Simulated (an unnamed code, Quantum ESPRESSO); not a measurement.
# LiCl (Fm-3m): what a setting does to the phonons, part 2 of 5

Wanted: convergence of the phonon frequencies of LiCl (Fm-3m).

Quantum ESPRESSO 7.5; DFT LDA, scalar-relativistic, plane waves, GBRV ultrasoft pseudopotentials.

So far. Step 2 (A first look): A gap of 6.0 eV opens on this mesh, so the crystal is taken as an insulator; the start stands at -3.3 GPa. Step 4 (Ground state): The cell stands at -0.015 GPa, close enough for phonons. The relaxed cell has a = 4.965 Å (conventional setting).

The database entry behind the starting cell differs from later determinations by our own check (0.1 to 0.3 % short, probably kX units), so it need not match the best structure at ambient conditions.

### 5. Zone-centre response

At q = 0 one unit cell holds all displacements; symmetry groups them into irreducible representations that are solved one by one. The response to a field gives ε∞ and the Born charges, which polar modes need.

File ph.in:

```
phonons
 &inputph
    prefix='x',
    outdir='./tmp',
    fildyn='g.dyn',
    tr2_ph=1.0d-18,
    epsil=.true.,
 /
0.000000000000 0.000000000000 0.000000000000
```

Run with:

```
$ OMP_NUM_THREADS=1 mpirun -n 2 ph.x -nk 2 -in ph.in > ph.out
```

Output:

```text
[banners, grids, parts of the stress and lines that vanish by symmetry left out]
[banner, memory and clock lines left out]
Program PHONON v.7.5

     ./tmp/x.save/

     IMPORTANT: XC functional enforced from input :
     Exchange-correlation= PZ
                           (   1   1   0   0   0   0   0)
     Any further DFT definition will be discarded
     Please, verify this is what you really want

     G-vector sticks info

     negative rho (up, down):  1.416E-02 0.000E+00
     Reading collected, re-writing distributed wavefunctions in ./tmp/

     Number and degeneracy of irreps per q-point
       N         xq(1)         xq(2)         xq(3)   N irreps
       1   0.000000000   0.000000000   0.000000000       2
        3   3

     Calculation of q =    0.0000000   0.0000000   0.0000000

     phonons

     bravais-lattice index     =            2
     lattice parameter (alat)  =       9.3815  a.u.
     unit-cell volume          =     206.4256 (a.u.)^3
     number of atoms/cell      =            2
     number of atomic types    =            2
     kinetic-energy cut-off    =      45.0000  Ry
     charge density cut-off    =     270.0000  Ry
     convergence threshold     =      1.0E-18
     beta                      =       0.7000
     number of iterations used =            4
     Exchange-correlation= PZ
                           (   1   1   0   0   0   0   0)

     celldm(1)=    9.38155  celldm(2)=    0.00000  celldm(3)=    0.00000
     celldm(4)=    0.00000  celldm(5)=    0.00000  celldm(6)=    0.00000

     crystal axes: (cart. coord. in units of alat)
               a(1) = ( -0.5000  0.0000  0.5000 )
               a(2) = (  0.0000  0.5000  0.5000 )
               a(3) = ( -0.5000  0.5000  0.0000 )

     reciprocal axes: (cart. coord. in units 2 pi/alat)
               b(1) = ( -1.0000 -1.0000  1.0000 )
               b(2) = (  1.0000  1.0000  1.0000 )
               b(3) = ( -1.0000  1.0000 -1.0000 )

     Atoms inside the unit cell:

     Cartesian axes

     site n.  atom      mass           positions (alat units)
        1  Li      6.9400   tau(    1) = (    0.00000    0.00000    0.00000  )
        2  Cl     35.4500   tau(    2) = (   -0.50000    0.50000    0.50000  )

     Computing dynamical matrix for
                    q = (   0.0000000   0.0000000   0.0000000 )

     49 Sym.Ops. (with q -> -q+G )

     G cutoff =  601.9398  (  15473 G-vectors)     FFT grid: ( 36, 36, 36)
     G cutoff =  401.2932  (   8393 G-vectors)  smooth grid: ( 30, 30, 30)
     number of k points=    29
                       cart. coord. in units 2pi/alat
        k(    1) = (   0.0000000   0.0000000   0.0000000), wk =   0.0039062
        k(    2) = (  -0.1250000   0.1250000  -0.1250000), wk =   0.0312500
        k(    3) = (  -0.2500000   0.2500000  -0.2500000), wk =   0.0312500
        [... further k-points left out ...]

     PseudoPot. # 1 for Li read from file:
     ./pseudo/Li.upf
     Pseudo is Ultrasoft, Zval =  3.0
     Using radial grid of  751 points,  5 beta functions with:
                l(1) =   0
                l(2) =   0
                l(3) =   0
                l(4) =   1
                l(5) =   1
     Q(r) pseudized with 10 coefficients,  rinner =    1.150   1.150   1.150

     PseudoPot. # 2 for Cl read from file:
     ./pseudo/Cl.upf
     Pseudo is Ultrasoft + core correction, Zval =  7.0
     Using radial grid of  909 points,  6 beta functions with:
                l(1) =   0
                l(2) =   0
                l(3) =   1
                l(4) =   1
                l(5) =   2
                l(6) =   2
     Q(r) pseudized with  8 coefficients,  rinner =    1.300   1.300   1.300
                                                       1.300   1.300

     Mode symmetry, O_h (m-3m)  point group:

     Electric field:
     Dielectric constant
     Born effective charges as d Force / d E

     Atomic displacements:
     There are    2 irreducible representations

     Representation     1      3 modes -  To be done

     Representation     2      3 modes -  To be done

     Alpha used in Ewald sum =   2.8000

     negative rho (up, down):  1.416E-02 0.000E+00

     Electric Fields Calculation

      iter #   1   av.it.:   6.2
      thresh= 1.000E-02 alpha_mix =  0.700 |ddv_scf|^2 =  9.229E-08

      iter #   2   av.it.:  13.2
      thresh= 3.038E-05 alpha_mix =  0.700 |ddv_scf|^2 =  8.882E-09

      iter #   3   av.it.:  12.8
      thresh= 9.424E-06 alpha_mix =  0.700 |ddv_scf|^2 =  3.933E-11

      iter #   4   av.it.:  13.6
      thresh= 6.272E-07 alpha_mix =  0.700 |ddv_scf|^2 =  2.803E-13

      iter #   5   av.it.:  13.4
      thresh= 5.294E-08 alpha_mix =  0.700 |ddv_scf|^2 =  2.227E-15

      iter #   6   av.it.:  13.4
      thresh= 4.719E-09 alpha_mix =  0.700 |ddv_scf|^2 =  1.730E-17

      iter #   7   av.it.:  14.2
      thresh= 4.160E-10 alpha_mix =  0.700 |ddv_scf|^2 =  1.733E-20

     End of electric fields calculation

          Dielectric constant in cartesian axis

          (       3.190231631       0.000000000      -0.000000000 )
          (      -0.000000000       3.190231631       0.000000000 )
          (       0.000000000       0.000000000       3.190231631 )

          Effective charges (d Force / dE) in cartesian axis without acoustic sum rule applied (asr)

           atom    1  Li    Mean Z*:        1.15986
      Ex  (        1.15986       -0.00000       -0.00000 )
      Ey  (       -0.00000        1.15986        0.00000 )
      Ez  (       -0.00000        0.00000        1.15986 )
           atom    2  Cl    Mean Z*:       -1.16675
      Ex  (       -1.16675        0.00000        0.00000 )
      Ey  (        0.00000       -1.16675       -0.00000 )
      Ez  (        0.00000       -0.00000       -1.16675 )

          Effective charges Sum: Mean:       -0.00688
             -0.00688        0.00000        0.00000
              0.00000       -0.00688       -0.00000
              0.00000       -0.00000       -0.00688

          Effective charges (d Force / dE) in cartesian axis with asr applied:
           atom    1  Li    Mean Z*:        1.16331
      E*x (        1.16331       -0.00000       -0.00000 )
      E*y (       -0.00000        1.16331        0.00000 )
      E*z (       -0.00000        0.00000        1.16331 )
           atom    2  Cl    Mean Z*:       -1.16331
      E*x (       -1.16331        0.00000        0.00000 )
      E*y (        0.00000       -1.16331       -0.00000 )
      E*z (        0.00000       -0.00000       -1.16331 )

     Representation #   1 modes #   1   2   3

     Self-consistent Calculation

      iter #   1   av.it.:   8.0
      thresh= 1.000E-02 alpha_mix =  0.700 |ddv_scf|^2 =  4.055E-07

      iter #   2   av.it.:  14.2
      thresh= 6.368E-05 alpha_mix =  0.700 |ddv_scf|^2 =  3.366E-08

      iter #   3   av.it.:  13.7
      thresh= 1.835E-05 alpha_mix =  0.700 |ddv_scf|^2 =  5.063E-10

      iter #   4   av.it.:  14.3
      thresh= 2.250E-06 alpha_mix =  0.700 |ddv_scf|^2 =  1.209E-12

      iter #   5   av.it.:  14.6
      thresh= 1.100E-07 alpha_mix =  0.700 |ddv_scf|^2 =  7.201E-15

      iter #   6   av.it.:  13.9
      thresh= 8.486E-09 alpha_mix =  0.700 |ddv_scf|^2 =  9.171E-17

      iter #   7   av.it.:  14.5
      thresh= 9.577E-10 alpha_mix =  0.700 |ddv_scf|^2 =  1.288E-19

     End of self-consistent calculation

     Convergence has been achieved

     Representation #   2 modes #   4   5   6

     Self-consistent Calculation

      iter #   1   av.it.:   5.6
      thresh= 1.000E-02 alpha_mix =  0.700 |ddv_scf|^2 =  1.307E-07

      iter #   2   av.it.:  12.9
      thresh= 3.616E-05 alpha_mix =  0.700 |ddv_scf|^2 =  4.913E-09

      iter #   3   av.it.:  13.7
      thresh= 7.010E-06 alpha_mix =  0.700 |ddv_scf|^2 =  3.734E-10

      iter #   4   av.it.:  13.5
      thresh= 1.932E-06 alpha_mix =  0.700 |ddv_scf|^2 =  1.810E-12

      iter #   5   av.it.:  14.6
      thresh= 1.345E-07 alpha_mix =  0.700 |ddv_scf|^2 =  3.529E-15

      iter #   6   av.it.:  13.8
      thresh= 5.941E-09 alpha_mix =  0.700 |ddv_scf|^2 =  3.254E-17

      iter #   7   av.it.:  14.2
      thresh= 5.705E-10 alpha_mix =  0.700 |ddv_scf|^2 =  1.809E-19

     End of self-consistent calculation

     Convergence has been achieved

     Number of q in the star =    1
     List of q in the star:
          1   0.000000000   0.000000000   0.000000000

          Dielectric constant in cartesian axis

          (       3.190231631       0.000000000      -0.000000000 )
          (      -0.000000000       3.190231631       0.000000000 )
          (       0.000000000       0.000000000       3.190231631 )

          Effective charges (d Force / dE) in cartesian axis without acoustic sum rule applied (asr)

           atom    1  Li    Mean Z*:        1.15986
      Ex  (        1.15986       -0.00000       -0.00000 )
      Ey  (       -0.00000        1.15986        0.00000 )
      Ez  (       -0.00000        0.00000        1.15986 )
           atom    2  Cl    Mean Z*:       -1.16675
      Ex  (       -1.16675        0.00000        0.00000 )
      Ey  (        0.00000       -1.16675       -0.00000 )
      Ez  (        0.00000       -0.00000       -1.16675 )

          Effective charges Sum: Mean:       -0.00688
             -0.00688        0.00000        0.00000
              0.00000       -0.00688       -0.00000
              0.00000       -0.00000       -0.00688

          Effective charges (d Force / dE) in cartesian axis with asr applied:
           atom    1  Li    Mean Z*:        1.16331
      E*x (        1.16331       -0.00000       -0.00000 )
      E*y (       -0.00000        1.16331        0.00000 )
      E*z (       -0.00000        0.00000        1.16331 )
           atom    2  Cl    Mean Z*:       -1.16331
      E*x (       -1.16331        0.00000        0.00000 )
      E*y (        0.00000       -1.16331       -0.00000 )
      E*z (        0.00000       -0.00000       -1.16331 )

     Diagonalizing the dynamical matrix

     q = (    0.000000000   0.000000000   0.000000000 )

 **************************************************************************
     freq (    1) =      -0.254114 [THz] =      -8.476345 [cm-1]
     freq (    2) =      -0.254114 [THz] =      -8.476345 [cm-1]
     freq (    3) =      -0.254114 [THz] =      -8.476345 [cm-1]
     freq (    4) =       6.870526 [THz] =     229.176081 [cm-1]
     freq (    5) =       6.870526 [THz] =     229.176081 [cm-1]
     freq (    6) =       6.870526 [THz] =     229.176081 [cm-1]
 **************************************************************************

     Mode symmetry, O_h (m-3m)  point group:

     freq (   1-   3) =         -8.5  [cm-1]   --> T_1u G_15  G_4- I
     freq (   4-   6) =        229.2  [cm-1]   --> T_1u G_15  G_4- I
```

Read from the output:

```yaml
miss_of_the_charge_sum_rule: 0.006890 e
largest_acoustic_frequency_at_the_zone_centre_before_the_sum_rule: -8.48 cm⁻¹
highest_optical_zone_centre_mode_no_lo_to_term: 229.2 cm⁻¹
lowest_optical_zone_centre_mode: 229.2 cm⁻¹
mean_high_frequency_dielectric_constant: 3.190
largest_born_charge_in_size_third_of_the_trace: 1.167 e
```

Born charge (rows field, columns displacement), before the sum rule (e), principal values of the symmetric part by kind of site:

```tsv
atom	atoms with these values	low	middle	high	mean
Li1	1	1.16	1.16	1.16	1.16
Cl2	1	-1.17	-1.17	-1.17	-1.17
```

In full for Cl2:

```
-1.17  0.00  0.00
 0.00 -1.17  0.00
 0.00  0.00 -1.17
```

High-frequency dielectric tensor:

```
3.19 0.00 0.00
0.00 3.19 0.00
0.00 0.00 3.19
```

The acoustic modes at Γ come out as far as 8.5 cm⁻¹ from zero, where they should vanish, a small numerical error; the Born charges miss their sum rule by 0.0069 e, which is good.

### 6. Zone-centre analysis

A rigid shift of the crystal must cost nothing, but grids and finite bases break this; the acoustic sum rule is imposed before the matrix is diagonalised again. With Born charges the intensities follow, and the static dielectric tensor.

File dynmat.in:

```
 &input
    fildyn='g.dyn',
    asr='simple',
    fileig='dynmat.eig',
    lperm=.true.,
 /
```

Run with:

```
$ dynmat.x -in dynmat.in > dynmat.out
```

Output:

```text
[banner, memory and clock lines left out]
Program DYNMAT v.7.5

     Reading Dynamical Matrix from file g.dyn
     ...Force constants read
     ...epsilon and Z* read
     A direction for q was not specified:TO-LO splitting will be absent

     Polarizability (A^3 units)
     multiply by 0.578009 for Clausius-Mossotti correction
         5.331472   -0.000000    0.000000
         0.000000    5.331472    0.000000
        -0.000000    0.000000    5.331472

     IR activities are in (D/A)^2/amu units

# mode   [cm-1]    [THz]      IR
    1     -0.00   -0.0000    0.0000
    2      0.00    0.0000    0.0000
    3      0.00    0.0000    0.0000
    4    229.49    6.8801    5.3795
    5    229.49    6.8801    5.3795
    6    229.49    6.8801    5.3795

Electronic dielectric permittivity tensor (relative, adimensional)
         3.190232   -0.000000    0.000000
         0.000000    3.190232    0.000000
        -0.000000    0.000000    3.190232

 ... with zone-center polar mode contributions
        10.311994   -0.000000    0.000000
        -0.000000   10.311994   -0.000000
         0.000000   -0.000000   10.311994
```

Numbers from this step:

| Item | Value |
| --- | --- |
| highest optical zone-centre mode (no LO-TO term) | 229.5 cm⁻¹ |
| lowest optical zone-centre mode | 229.5 cm⁻¹ |
| mean static dielectric constant | 10.31 |

Unit eigenvectors of the mass-weighted matrix after the sum rule; no LO-TO term. The modes at Γ (shares of kinetic energy by element, %):

```tsv
mode	frequency (cm⁻¹)	symmetry	Li %	Cl %
1	0.0	acoustic	16	84
2	0.0	acoustic	16	84
3	0.0	acoustic	16	84
4	229.5	T1u	84	16
5	229.5	T1u	84	16
6	229.5	T1u	84	16
```

Displacements in mode 4 (229.5 cm⁻¹), the largest set to 1:
```
Li1  0.00  0.00  1.00
Cl2  0.00  0.00 -0.20
```

Degenerate modes summed, no LO-TO term. Infrared lines, with heights relative to the strongest:

```tsv
position (cm⁻¹)	lines merged	label	IR intensity, relative
229	3	T1u	100
```

Static dielectric tensor (ions relaxed, fixed cell):

```
10.31  0.00  0.00
 0.00 10.31  0.00
 0.00  0.00 10.31
```

The rule also moves an optical mode by 0.3 cm⁻¹.

### 7. Modes along a direction of q (1 0 0)

A longitudinal polar mode sets up a macroscopic field that stiffens it; the term hangs on the direction from which q goes to zero.

File dynmat.in:

```
 &input
    fildyn='g.dyn',
    asr='simple',
    fileig='dynmat.eig',
    q(1)=1.0,
    q(2)=0.0,
    q(3)=0.0,
 /
```

Run with:

```
$ dynmat.x -in dynmat.in > dynmat.out
```

Output:

```text
[banner, memory and clock lines left out]
Program DYNMAT v.7.5

     Reading Dynamical Matrix from file g.dyn
     ...Force constants read
     ...epsilon and Z* read

     Polarizability (A^3 units)
     multiply by 0.578009 for Clausius-Mossotti correction
         5.331472   -0.000000    0.000000
         0.000000    5.331472    0.000000
        -0.000000    0.000000    5.331472

     IR activities are in (D/A)^2/amu units

# mode   [cm-1]    [THz]      IR
    1     -0.00   -0.0000    0.0000
    2     -0.00   -0.0000    0.0000
    3      0.00    0.0000    0.0000
    4    229.49    6.8801    5.3795
    5    229.49    6.8801    5.3795
    6    412.60   12.3695    5.3795
```

Read from the output:

```
highest mode moved by the LO-TO term : 412.6 cm⁻¹
```

Zone-centre frequencies as printed; negative means imaginary. Modes:

```tsv
mode	frequency (cm⁻¹)
1	0
2	0
3	0
4	229.5
5	229.5
6	412.6
```

The field moves one mode, from 230 to 413 cm⁻¹; the others stay.

### 8. Ground state, cutoff 16 Ry

Energy, stress and frequencies converge at unlike rates, so the cutoff is scanned on the frequencies themselves.

File scf.in:

```
 &control
    calculation='scf',
    prefix='x',
    outdir='./tmp',
    pseudo_dir='./pseudo',
    tprnfor=.true.,
    tstress=.true.,
 /
 &system
    ibrav=2,
    celldm(1)=9.38154827,
    nat=2,
    ntyp=2,
    ecutwfc=16.0,
    ecutrho=96.0,
    occupations='fixed',
    nbnd=7,
 /
 &electrons
    conv_thr=1.0d-12,
    mixing_beta=0.7,
    electron_maxstep=100,
 /
ATOMIC_SPECIES
 Li      6.9400  Li.upf
 Cl     35.4500  Cl.upf
ATOMIC_POSITIONS crystal
 Li     0.000000000   0.000000000   0.000000000
 Cl     0.500000000   0.500000000   0.500000000
K_POINTS automatic
 8 8 8 0 0 0
```

Run with:

```
$ OMP_NUM_THREADS=1 mpirun -n 2 pw.x -nk 2 -in scf.in > scf.out
```

Output:

```text
[banners, grids, parts of the stress and lines that vanish by symmetry left out]
[banner, memory and clock lines left out]
Program PWSCF v.7.5

[...]
kinetic-energy cutoff     =      16.0000  Ry
     charge density cutoff     =      96.0000  Ry
     scf convergence threshold =      1.0E-12
[...]
Exchange-correlation=  SLA  PZ   NOGX NOGC
                           (   1   1   0   0   0   0   0)
[...]
48 Sym. Ops., with inversion, found
[...]
number of k points=    29
[...]
End of self-consistent calculation
[...]
highest occupied, lowest unoccupied level (ev):     2.3697    8.9385
!    total energy              =     -47.63857157 Ry
[...]
convergence has been achieved in   8 iterations
[...]
atom    1 type  1   force =     0.00000000    0.00000000   -0.00000000
     atom    2 type  2   force =     0.00000000    0.00000000    0.00000000
     Total force =     0.000000     Total SCF correction =     0.000000
[...]
total   stress  (Ry/bohr**3)                   (kbar)     P=     -543.96
[...]
XML data file, charge density, pseudopotentials, collected wavefunctions
```

### 9. Linear response at Γ, cutoff 16 Ry

It starts from a fresh copy of the ground state of step 8.

Edit ph.in of step 5 so:

```diff
@@ -4,3 +4,3 @@
     outdir='./tmp',
-    fildyn='g.dyn',
+    fildyn='s.dyn',
     tr2_ph=1.0d-18,
```

Run with:

```
$ OMP_NUM_THREADS=1 mpirun -n 2 ph.x -nk 2 -in ph.in > ph.out
```

Output:

```text
[banners, grids, parts of the stress and lines that vanish by symmetry left out]
[banner, memory and clock lines left out]
Program PHONON v.7.5

[...]
Exchange-correlation= PZ
                           (   1   1   0   0   0   0   0)
[...]
kinetic-energy cut-off    =      16.0000  Ry
     charge density cut-off    =      96.0000  Ry
     convergence threshold     =      1.0E-18
[...]
Exchange-correlation= PZ
                           (   1   1   0   0   0   0   0)
[...]
q = (   0.0000000   0.0000000   0.0000000 )
     49 Sym.Ops. (with q -> -q+G )
     G cutoff =  214.0230  (   3287 G-vectors)     FFT grid: ( 24, 24, 24)
     G cutoff =  142.6820  (   1807 G-vectors)  smooth grid: ( 18, 18, 18)
     number of k points=    29
[...]
Mode symmetry, O_h (m-3m)  point group:
[...]
Dielectric constant
[...]
End of electric fields calculation
          Dielectric constant in cartesian axis
[...]
Ey  (       -0.00000        1.45513       -0.00000 )
      Ez  (       -0.00000       -0.00000        1.45513 )
           atom    2  Cl    Mean Z*:       -1.06599
      Ex  (       -1.06599        0.00000        0.00000 )
      Ey  (        0.00000       -1.06599       -0.00000 )
      Ez  (        0.00000       -0.00000       -1.06599 )
          Effective charges Sum: Mean:        0.38914
[...]
Effective charges (d Force / dE) in cartesian axis with asr applied:
           atom    1  Li    Mean Z*:        1.26056
[...]
atom    2  Cl    Mean Z*:       -1.26056
[...]
q = (    0.000000000   0.000000000   0.000000000 )
[...]
freq (    1) =      -0.423116 [THz] =     -14.113638 [cm-1]
     freq (    2) =      -0.423116 [THz] =     -14.113638 [cm-1]
     freq (    3) =      -0.423116 [THz] =     -14.113638 [cm-1]
     freq (    4) =       6.481314 [THz] =     216.193358 [cm-1]
     freq (    5) =       6.481314 [THz] =     216.193358 [cm-1]
     freq (    6) =       6.481314 [THz] =     216.193358 [cm-1]
[...]
Mode symmetry, O_h (m-3m)  point group:
     freq (   1-   3) =        -14.1  [cm-1]   --> T_1u G_15  G_4- I
     freq (   4-   6) =        216.2  [cm-1]   --> T_1u G_15  G_4- I
```

### 10. Ground state, cutoff 22 Ry

Edit scf.in of step 8 so:

```diff
@@ -13,4 +13,4 @@
     ntyp=2,
-    ecutwfc=16.0,
-    ecutrho=96.0,
+    ecutwfc=22.0,
+    ecutrho=132.0,
     occupations='fixed',
```

Run with:

```
$ OMP_NUM_THREADS=1 mpirun -n 2 pw.x -nk 2 -in scf.in > scf.out
```

Output:

```text
[banners, grids, parts of the stress and lines that vanish by symmetry left out]
[banner, memory and clock lines left out]
Program PWSCF v.7.5

[...]
kinetic-energy cutoff     =      22.0000  Ry
     charge density cutoff     =     132.0000  Ry
     scf convergence threshold =      1.0E-12
[...]
Exchange-correlation=  SLA  PZ   NOGX NOGC
                           (   1   1   0   0   0   0   0)
[...]
48 Sym. Ops., with inversion, found
[...]
number of k points=    29
[...]
End of self-consistent calculation
[...]
highest occupied, lowest unoccupied level (ev):     2.3540    8.8686
!    total energy              =     -47.83037815 Ry
[...]
convergence has been achieved in   9 iterations
[...]
atom    1 type  1   force =     0.00000000    0.00000000    0.00000000
     atom    2 type  2   force =     0.00000000    0.00000000   -0.00000000
     Total force =     0.000000     Total SCF correction =     0.000000
[...]
total   stress  (Ry/bohr**3)                   (kbar)     P=     -106.66
[...]
XML data file, charge density, pseudopotentials, collected wavefunctions
```

(Part 2 of 5 ends here.)

[Host names and launcher messages were left out of these logs when they were recorded.]

[Logs are printed without paths, hosts, clocks, repeated set-up lines and the standing remarks that a program may print on its own settings, such as how far it seeks lower states.]

[Hosts, paths, dates, database ids (printed as entryN), source tags and the programs' standing remarks are cut or masked in the printed files.]
